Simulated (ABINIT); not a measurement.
RbCaH3 (Pm-3m), treated twice.

The structure is cubic, space group Pm-3m (No. 221). The conventional cell has a = 4.547 Å, b = 4.547 Å, c = 4.547 Å, α = 90.00°, β = 90.00°, γ = 90.00°. Nearest to Rb lie 12 H at 3.22 Å. Nearest to Ca lie 6 H at 2.27 Å. Nearest to H lie 2 Ca at 2.27 Å and 8 H at 3.22 Å and 4 Rb at 3.22 Å. Farther neighbours are not listed.

```xyz
5
Lattice="4.5470 0.0000 0.0000 0.0000 4.5470 0.0000 0.0000 0.0000 4.5470" Properties=species:S:1:pos:R:3 pbc="T T T"
Rb    0.0000    0.0000    0.0000
Ca    2.2735    2.2735    2.2735
H     0.0000    2.2735    2.2735
H     2.2735    0.0000    2.2735
H     2.2735    2.2735    0.0000
```

The cell and positions come from the Crystallography Open Database and are kept as given unless a step says otherwise.

The first (ABINIT, G0W0 on LDA, norm-conserving files, 2×2×2 mesh, 73 bands, screening to 106.1 eV, Godby-Needs plasmon pole) moved the gap on the mesh from 2.93 eV to 5.38 eV.

Question: What gap does the second give (ABINIT, evGW on LDA, norm-conserving files, 2×2×2 mesh, 73 bands, screening to 106.1 eV, Godby-Needs plasmon pole, carried to self-consistency)?

6.45 eV, that is +1.07 eV from the first. Updating W too weakens the screening and widens the gap further.

The 2×2×2 mesh is coarse for this cell, which bears on the long-range parts of exchange and screening.

This is the ideal cubic cell; many perovskites, halides above all, are cubic only on average, and local tilts or off-centring can widen the gap.

Measured cost of this study's runs, whether or not they are used above (ABINIT, LDA, RbCaH3, 5 atoms, cutoff 31 Ha), all on 4 MPI ranks of Arm Neoverse N1, shared host:

| run | k-mesh | bands | screening cutoff | frequencies | runs | wall time |
| --- | --- | --- | --- | --- | --- | --- |
| SCF | 4×4×4 | – | – | – | 1 | 20 s |
| states at fixed density | 2×2×2 | 79 | – | – | 1 | 25 s |
| screening | 2×2×2 | 73 | 3.9 Ha | plasmon pole | 1 | 10 s |
| G0W0 self-energy | 2×2×2 | 73 | 3.9 Ha | plasmon pole | 1 | 10 s |
| screening, one cycle | 2×2×2 | 73 | 3.9 Ha | plasmon pole | 8 | 6.7 to 7.6 s each |
| evGW self-energy, one cycle | 2×2×2 | 73 | 3.9 Ha | plasmon pole | 4 | 65 s each |

Each time is that of one step. Some steps read the files of earlier runs, which need not all be listed here.

[Paths, hosts, dates, memory and timing lines, banners, echoed tables and standing remarks are left out of the program output.]

[Logs are printed without paths, hosts, clocks, repeated set-up lines and the standing remarks that a program may print on its own settings, such as how far it seeks lower states.]

[Runs of the session that timed out or met a known fault of the program may be left out.]

[Hosts, paths, dates, database ids (printed as entryN), source tags and the programs' standing remarks are cut or masked in the printed files.]

[G0W0 gaps are taken among the corrected bands and points alone; a level outside them can change the order at an edge.]

[Where the unnamed code stands beside ABINIT at settings called matched, ABINIT's density can come from a denser mesh and the files from another edition; pairs whose starting gaps differed by over 0.03 eV were left out, so agreement reads better than it is.]
